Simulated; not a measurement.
**Be2C (Fm-3m): phonon inputs changed**

Aim: a phonon run on Be2C (Fm-3m) at the usual settings, then tests of other inputs against it.

Program: an electronic-structure code. Level of theory: DFT LDA, scalar-relativistic, plane waves, PAW; PAW set soft_1. Results are calculated unless marked as measured.

This is a report of a sequence of runs, with most program output left out.

The database entry behind the starting cell differs from later determinations by our own check (0.1 to 0.3 % short, probably kX units), so it need not match the best structure at ambient conditions.

## Step 1: Starting point

Symmetry: Fm-3m, No. 225, cubic system. Conventional cell: a = 4.268 Å, b = 4.268 Å, c = 4.268 Å, α = 90.00°, β = 90.00°, γ = 90.00°. Nearest to Be lie 4 C at 1.85 Å. Nearest to C lie 8 Be at 1.85 Å. Farther neighbours are not listed.

Structure file:

```cif
data_structure
_symmetry_space_group_name_H-M 'P 1'
_symmetry_Int_Tables_number 1
_cell_length_a 3.0177
_cell_length_b 3.0177
_cell_length_c 3.0177
_cell_angle_alpha 60.000
_cell_angle_beta 60.000
_cell_angle_gamma 60.000
_cell_volume 19.43
loop_
_atom_site_label
_atom_site_type_symbol
_atom_site_fract_x
_atom_site_fract_y
_atom_site_fract_z
_atom_site_occupancy
Be1 Be 0.25000 0.25000 0.25000 1
Be2 Be 0.75000 0.75000 0.75000 1
C3 C 0.00000 0.00000 0.00000 1
```

## Step 2: Modes at Γ

The cell comes from relaxations at this level that are not shown. The zone centre comes first: it holds the modes that light can see, as far as symmetry allows. The response to a homogeneous field gives the Born charges and the dielectric tensor, and its change with displacement the Raman tensors.

File input.yaml:

```yaml
crystal:
  lattice:
    - [0.0, 2.1338466419, 2.1338466419]
    - [2.1338466419, 0.0, 2.1338466419]
    - [2.1338466419, 2.1338466419, 0.0]
  atoms:
    - { symbol: Be, position: [0.25, 0.25, 0.25] }
    - { symbol: Be, position: [0.75, 0.75, 0.75] }
    - { symbol: C, position: [0.0, 0.0, 0.0] }
kpoints:
  mp_grid: { grid: [12, 12, 12] }
hamiltonian:
  xc: lda
  pseudopotentials: { kind: paw, paw: { folder: soft_1 }, xc_functional: pbe }
scf:
  occupations: { method: fixed }
output:
  eigenvalues: true
phonons:
  method: dfpt
  dielectric: true
  rigid_motions: translations
  raman: true
```

Started as:

```
$ dft run input.yaml --threads 4 --pin off --max-ram 10240MiB --backend cpu --events-out ev --progress --plain --runs-dir out
```

The job ended after 22 s (4 threads of Intel Xeon Platinum 8488C (Sapphire Rapids), shared host; peak memory 0.83 GiB).

This step gave:

```yaml
gap_on_the_k_mesh: 1.207 eV
volume_per_atom: 6.477 Å³
sum_rule_residual_before_enforcement: 4.03e-5 eV/Å²
miss_of_the_charge_sum_rule: 3.32e-4 e
estimated_error_of_the_dielectric_tensor: 0.01883
estimated_error_of_the_born_charges: 0.01039 e
point_group: m-3m
highest_optical_mode_at_the_zone_centre_no_lo_to_term: 722.3 cm⁻¹
lowest_optical_zone_centre_mode: 675.0 cm⁻¹
mean_high_frequency_dielectric_constant: 6.837
largest_born_charge_third_of_the_trace: -3.040 e
mean_static_dielectric_constant: 13.96
top_of_the_zone_centre_spectrum_with_the_field: 964.6 cm⁻¹
```

Without the LO-TO term. Patterns of degenerate modes are one choice out of their space. The modes at Γ (shares of kinetic energy by element, %):

| mode | frequency (cm⁻¹) | symmetry | Be % | C % |
| --- | --- | --- | --- | --- |
| 1 | 0.0 | acoustic | 60 | 40 |
| 2 | 0.0 | acoustic | 60 | 40 |
| 3 | 0.0 | acoustic | 60 | 40 |
| 4 | 675.0 | T1u | 40 | 60 |
| 5 | 675.0 | T1u | 40 | 60 |
| 6 | 675.0 | T1u | 40 | 60 |
| 7 | 722.3 | T2g | 100 | 0 |
| 8 | 722.3 | T2g | 100 | 0 |
| 9 | 722.3 | T2g | 100 | 0 |

Displacements in mode 5 (675.0 cm⁻¹), the largest set to 1:
```
Be1  0.00 -0.44 -0.67
Be2  0.00 -0.44 -0.67
C3   0.00  0.67  1.00
```

Displacements in mode 8 (722.3 cm⁻¹), the largest set to 1:
```
Be1  0.00 -0.12  1.00
Be2  0.00  0.12 -1.00
C3   0.00  0.00  0.00
```

Before it was imposed, the acoustic sum rule was missed by 4.0e-5 eV/Å² and the charge sum rule by 3.3e-4 e. Small misses are needed for a sound result but don't prove that mesh and cutoff are converged. The lowest optical mode is real, 675 cm⁻¹.

## Step 3: The dispersion

Stability and thermal properties need the whole zone. Linear response on a 4×4×4 q mesh gives force constants as far as a supercell of that size would, and the tensors from the zone-centre run are typed in so that the long-range dipole term is interpolated apart.

input.yaml, the sections that differ from step 2:

```yaml
phonons:
  method: dfpt
  qmesh: [4, 4, 4]
  temperatures: { t_max: 1000, t_step: 50 }
  qpath:
    path:
      - [[0.0, 0.0, 0.0], [0.5, 0.0, 0.5], [0.625, 0.25, 0.625]]
      - [[0.375, 0.375, 0.75], [0.0, 0.0, 0.0], [0.5, 0.5, 0.5], [0.5, 0.25, 0.75], [0.5, 0.0, 0.5]]
    npoints: 10
  non_analytic_term:
    high_frequency_dielectric_tensor: [[6.8374, 0.0, 0.0], [0.0, 6.8374, 0.0], [0.0, 0.0, 6.8374]]
    born_effective_charges:
      - { species: Be, tensor: [[1.52, 0.0, 0.0], [0.0, 1.52, 0.0], [0.0, 0.0, 1.52]] }
      - { species: Be, tensor: [[1.52, 0.0, 0.0], [0.0, 1.52, 0.0], [0.0, 0.0, 1.52]] }
      - { species: C, tensor: [[-3.0401, 0.0, 0.0], [0.0, -3.0401, 0.0], [0.0, 0.0, -3.0401]] }
    source: "zone-centre run at this cell"
# crystal, kpoints, hamiltonian, scf, output: as in step 2
```

The job ended after 43 s (4 threads; peak memory 1.1 GiB; 2.6 min of CPU time).

This step gave:

| Item | Value |
| --- | --- |
| sum-rule residual before enforcement | 4.34e-5 eV/Å² |
| lowest frequency on the path | 0 cm⁻¹ |
| highest frequency on the path or at a solved wavevector | 990.5 cm⁻¹ |
| mean frequency | 640 cm⁻¹ |
| Debye temperature (second moment) | 1228 K |
| logarithmic mean frequency | 615 cm⁻¹ |
| lowest mode on the q mesh (acoustic modes at Γ apart) | 304.6 cm⁻¹ |
| zero-point energy per atom | 119.0 meV |
| heat capacity at 300 K | 12.26 J/(mol atoms K) |
| vibrational entropy at 300 K | 6.049 J/(mol atoms K) |

Frequencies (cm⁻¹) solved at each irreducible wavevector; negative means imaginary. Frequencies by wavevector, by row:

| q in reciprocal lattice units | star | mode 1 | mode 2 | mode 3 | mode 4 | mode 5 | mode 6 | mode 7 | mode 8 | mode 9 |
| --- | --- | --- | --- | --- | --- | --- | --- | --- | --- | --- |
| 0 0 0 | 1 | 0 | 0 | 0 | 675 | 675 | 675 | 722.3 | 722.3 | 722.3 |
| 0 0 0.25 | 8 | 304.6 | 304.6 | 449.1 | 671.9 | 671.9 | 694.1 | 694.1 | 722.2 | 946.8 |
| 0 0 -0.5 | 4 | 431.8 | 431.8 | 627.4 | 627.4 | 652.8 | 701.6 | 701.6 | 817.5 | 821.5 |
| 0 0.25 0.25 | 6 | 305.8 | 305.8 | 549.8 | 601.4 | 670.9 | 670.9 | 731.7 | 731.7 | 984.5 |
| 0 0.25 -0.5 | 24 | 431.1 | 473.2 | 513.7 | 623.5 | 678.3 | 735.7 | 737 | 759.7 | 912.7 |
| 0 0.25 -0.25 | 12 | 394.6 | 490.7 | 563.7 | 614.8 | 634.4 | 717.6 | 718.7 | 764.3 | 903.7 |
| 0 -0.5 -0.5 | 3 | 427.4 | 427.4 | 446.7 | 627.5 | 627.5 | 756.7 | 756.7 | 803.2 | 978.1 |
| 0.25 -0.5 -0.25 | 6 | 411.9 | 467.7 | 601.6 | 601.6 | 675 | 751 | 751 | 831.8 | 845.9 |

Symmetry leaves 8 wavevectors to solve. The lowest mode among them, the acoustic zeros apart, lies at q = (0, 0, 0.25) and is real, 305 cm⁻¹.

## Step 4: Test: a smaller cell

The change under test: a smaller cell. A smaller cell should stiffen most modes. Against the base run the input also has a 2×2×2 q mesh, its own field response in place of the typed tensors and a cap on SCF iterations.

File input.yaml:

```yaml
crystal:
  lattice:
    - [0.0, 2.0271543098, 2.0271543098]
    - [2.0271543098, 0.0, 2.0271543098]
    - [2.0271543098, 2.0271543098, 0.0]
  atoms:
    - { symbol: Be, position: [0.25, 0.25, 0.25] }
    - { symbol: Be, position: [0.75, 0.75, 0.75] }
    - { symbol: C, position: [0.0, 0.0, 0.0] }
kpoints:
  mp_grid: { grid: [12, 12, 12] }
hamiltonian:
  xc: lda
  pseudopotentials: { kind: paw, paw: { folder: soft_1 }, xc_functional: pbe }
scf:
  occupations: { method: fixed }
  max_iter: 100
output:
  eigenvalues: true
phonons:
  method: dfpt
  dielectric: true
  rigid_motions: translations
  qmesh: [2, 2, 2]
  temperatures: { t_max: 1000, t_step: 50 }
  qpath:
    path:
      - [[0.0, 0.0, 0.0], [0.5, 0.0, 0.5], [0.625, 0.25, 0.625]]
      - [[0.375, 0.375, 0.75], [0.0, 0.0, 0.0], [0.5, 0.5, 0.5], [0.5, 0.25, 0.75], [0.5, 0.0, 0.5]]
    npoints: 10
```

Run time: 11 s. Hardware: 4 threads; peak memory 0.65 GiB; 38 s of CPU time.

The run finished. A setting was moved off its sound value on purpose, so it serves as a test and not as the result.

The fault put into the input: a cell 5 % too short on each side.

## Step 5: Test: a typed displacement of 0.08 Å

The change under test: a typed displacement of 0.08 Å. A short step drowns in force noise and a long one picks up anharmonic terms. Against the base run the input also has finite displacements, to which this key belongs, in place of linear response, in a 2×2×2 supercell and no typed dielectric and Born tensors.

input.yaml, the sections that differ from step 4:

```yaml
crystal:
  lattice:
    - [0.0, 2.1338466419, 2.1338466419]
    - [2.1338466419, 0.0, 2.1338466419]
    - [2.1338466419, 2.1338466419, 0.0]
  atoms:
    - { symbol: Be, position: [0.25, 0.25, 0.25] }
    - { symbol: Be, position: [0.75, 0.75, 0.75] }
    - { symbol: C, position: [0.0, 0.0, 0.0] }
scf:
  occupations: { method: fixed }
phonons:
  method: fd
  supercell: [2, 2, 2]
  temperatures: { t_max: 1000, t_step: 50 }
  qpath:
    path:
      - [[0.0, 0.0, 0.0], [0.5, 0.0, 0.5], [0.625, 0.25, 0.625]]
      - [[0.375, 0.375, 0.75], [0.0, 0.0, 0.0], [0.5, 0.5, 0.5], [0.5, 0.25, 0.75], [0.5, 0.0, 0.5]]
    npoints: 10
  amplitude: 0.08
# kpoints, hamiltonian, output: as in step 4
```

It took 25 s on 4 threads; peak memory 0.81 GiB.

This step gave:

```yaml
atoms_in_the_supercell: 24
sum_rule_residual_before_enforcement: 0.03675 eV/Å²
miss_of_the_charge_sum_rule: 6.49e-6 e
highest_frequency_on_the_path_or_at_a_solved_wavevector: 978.2 cm⁻¹
mean_frequency: 639 cm⁻¹
highest_optical_mode_at_the_zone_centre_no_lo_to_term: 722.2 cm⁻¹
lowest_optical_zone_centre_mode: 675.5 cm⁻¹
mean_high_frequency_dielectric_constant: 6.832
top_of_the_zone_centre_spectrum_with_the_field: 965.2 cm⁻¹
```

Without the LO-TO term. Patterns of degenerate modes are one choice out of their space. Modes at Γ, with each element's share of the kinetic energy:

| mode | frequency (cm⁻¹) | symmetry | Be % | C % |
| --- | --- | --- | --- | --- |
| 1 | 0.0 | acoustic | 60 | 40 |
| 2 | 0.0 | acoustic | 60 | 40 |
| 3 | 0.0 | acoustic | 60 | 40 |
| 4 | 675.5 | T1u | 40 | 60 |
| 5 | 675.5 | T1u | 40 | 60 |
| 6 | 675.5 | T1u | 40 | 60 |
| 7 | 722.2 | T2g | 100 | 0 |
| 8 | 722.2 | T2g | 100 | 0 |
| 9 | 722.2 | T2g | 100 | 0 |

With finite displacements and a typed displacement of 0.08 Å in place of linear response, the modes at Γ move by up to 0.6 cm⁻¹. The program judged the typed step too long and went on with 0.04 Å, as its log says.

## Step 6: Test: Gaussian smearing 0.3 eV

The change under test: Gaussian smearing 0.3 eV. Smearing changes how the states near the Fermi level or the gap screen a displacement. Against the base run the input also has a 2×2×2 q mesh and no typed dielectric and Born tensors.

Changes to input.yaml since step 5:

```diff
@@ -15,3 +15,3 @@
 scf:
-  occupations: { method: fixed }
+  occupations: { method: gaussian, width: 0.3 }
 output:
@@ -19,4 +19,4 @@
 phonons:
-  method: fd
-  supercell: [2, 2, 2]
+  method: dfpt
+  qmesh: [2, 2, 2]
   temperatures: { t_max: 1000, t_step: 50 }
@@ -27,2 +27 @@
     npoints: 10
-  amplitude: 0.08
```

Run time: 11 s. Hardware: 4 threads; peak memory 0.62 GiB.

Numbers from this step:

```yaml
sum_rule_residual_before_enforcement: 3.84e-5 eV/Å²
miss_of_the_charge_sum_rule: 6.20e-6 e
highest_frequency_on_the_path_or_at_a_solved_wavevector: 978.0 cm⁻¹
mean_frequency: 638.9 cm⁻¹
highest_optical_mode_at_the_zone_centre_no_lo_to_term: 722.3 cm⁻¹
lowest_optical_zone_centre_mode: 675.0 cm⁻¹
mean_high_frequency_dielectric_constant: 6.833
top_of_the_zone_centre_spectrum_with_the_field: 964.8 cm⁻¹
lowest_mode_on_the_q_mesh_acoustic_modes_at_gamma_apart: 427.4 cm⁻¹
```

Frequencies (cm⁻¹) solved at each irreducible wavevector; negative means imaginary. Frequencies by wavevector, by row:

| q in reciprocal lattice units | star | mode 1 | mode 2 | mode 3 | mode 4 | mode 5 | mode 6 | mode 7 | mode 8 | mode 9 |
| --- | --- | --- | --- | --- | --- | --- | --- | --- | --- | --- |
| 0 0 0 | 1 | 0 | 0 | 0 | 675 | 675 | 675 | 722.3 | 722.3 | 722.3 |
| 0 0 -0.5 | 4 | 431.8 | 431.8 | 627.4 | 627.4 | 652.8 | 701.6 | 701.6 | 817.5 | 821.5 |
| 0 -0.5 -0.5 | 3 | 427.4 | 427.4 | 446.7 | 627.5 | 627.5 | 756.7 | 756.7 | 803.2 | 978 |

Without the LO-TO term. Patterns of degenerate modes are one choice out of their space. The modes at Γ (shares of kinetic energy by element, %):

(Unchanged from step 2.)

With Gaussian smearing 0.3 eV the modes at Γ move by less than 0.1 cm⁻¹.

## Step 7: Test: response accuracy high

The change under test: response accuracy high. The key sets when the response loops end. Against the base run the input also has a 2×2×2 q mesh and its own field response in place of the typed tensors.

Changes to input.yaml since step 6:

```diff
@@ -15,3 +15,3 @@
 scf:
-  occupations: { method: gaussian, width: 0.3 }
+  occupations: { method: fixed }
 output:
@@ -20,2 +20,4 @@
   method: dfpt
+  dielectric: true
+  rigid_motions: translations
   qmesh: [2, 2, 2]
@@ -27 +29,2 @@
     npoints: 10
+  response_accuracy: high
```

Elapsed: 14 s, on 4 threads; peak memory 0.69 GiB.

This step gave:

- sum-rule residual before enforcement: 4.05e-5 eV/Å²
- miss of the charge sum rule: 5.83e-4 e
- estimated error of the dielectric tensor: 0.01938
- estimated error of the Born charges: 0.01007 e
- highest frequency on the path or at a solved wavevector: 978.1 cm⁻¹
- mean high-frequency dielectric constant: 6.838
- top of the zone-centre spectrum with the field: 964.6 cm⁻¹

Frequencies (cm⁻¹) solved at each irreducible wavevector; negative means imaginary. Frequencies by wavevector, by row:

| q in reciprocal lattice units | star | mode 1 | mode 2 | mode 3 | mode 4 | mode 5 | mode 6 | mode 7 | mode 8 | mode 9 |
| --- | --- | --- | --- | --- | --- | --- | --- | --- | --- | --- |
| 0 0 0 | 1 | 0 | 0 | 0 | 675 | 675 | 675 | 722.3 | 722.3 | 722.3 |
| 0 0 -0.5 | 4 | 431.8 | 431.8 | 627.4 | 627.4 | 652.8 | 701.6 | 701.6 | 817.5 | 821.5 |
| 0 -0.5 -0.5 | 3 | 427.4 | 427.4 | 446.7 | 627.5 | 627.5 | 756.7 | 756.7 | 803.2 | 978.1 |

Without the LO-TO term. Patterns of degenerate modes are one choice out of their space. Modes at Γ, with each element's share of the kinetic energy:

(Unchanged from step 2.)

With response accuracy high the modes at Γ move by less than 0.1 cm⁻¹.

## Step 8: Summary of results

| Item | Value |
| --- | --- |
| highest optical mode at the zone centre (no LO-TO term), base | 722 cm⁻¹ |
| lowest optical zone-centre mode, base | 675 cm⁻¹ |
| highest optical mode at the zone centre (no LO-TO term), a typed displacement of 0.08 Å | 722 cm⁻¹ |
| lowest optical zone-centre mode, a typed displacement of 0.08 Å | 676 cm⁻¹ |
| highest optical mode at the zone centre (no LO-TO term), Gaussian smearing 0.3 eV | 722 cm⁻¹ |
| lowest optical zone-centre mode, Gaussian smearing 0.3 eV | 675 cm⁻¹ |
| highest optical mode at the zone centre (no LO-TO term), response accuracy high | 722 cm⁻¹ |
| lowest optical zone-centre mode, response accuracy high | 675 cm⁻¹ |

**Reading.** Of the tests that ran, the largest move (187.5 cm⁻¹) comes with a smaller cell. With a smaller cell the modes at Γ move by up to 187.5 cm⁻¹, and the result is not to be trusted. With finite displacements and a typed displacement of 0.08 Å in place of linear response, the modes at Γ move by up to 0.6 cm⁻¹. The program judged the typed step too long and went on with 0.04 Å, as its log says. With Gaussian smearing 0.3 eV the modes at Γ move by less than 0.1 cm⁻¹. With response accuracy high the modes at Γ move by less than 0.1 cm⁻¹. The program warns that the interpolation holds no quadrupole term, so branches close to Γ can be off in this crystal. The PAW files were made for PBE and serve the other functionals too. These are harmonic frequencies at zero temperature: anharmonic shifts, linewidths and thermal expansion are left out.

[Logs are printed without paths, hosts, clocks, repeated set-up lines and the standing remarks that a program may print on its own settings, such as how far it seeks lower states.]

[Hosts, paths, dates, database ids (printed as entryN), source tags and the programs' standing remarks are cut or masked in the printed files.]
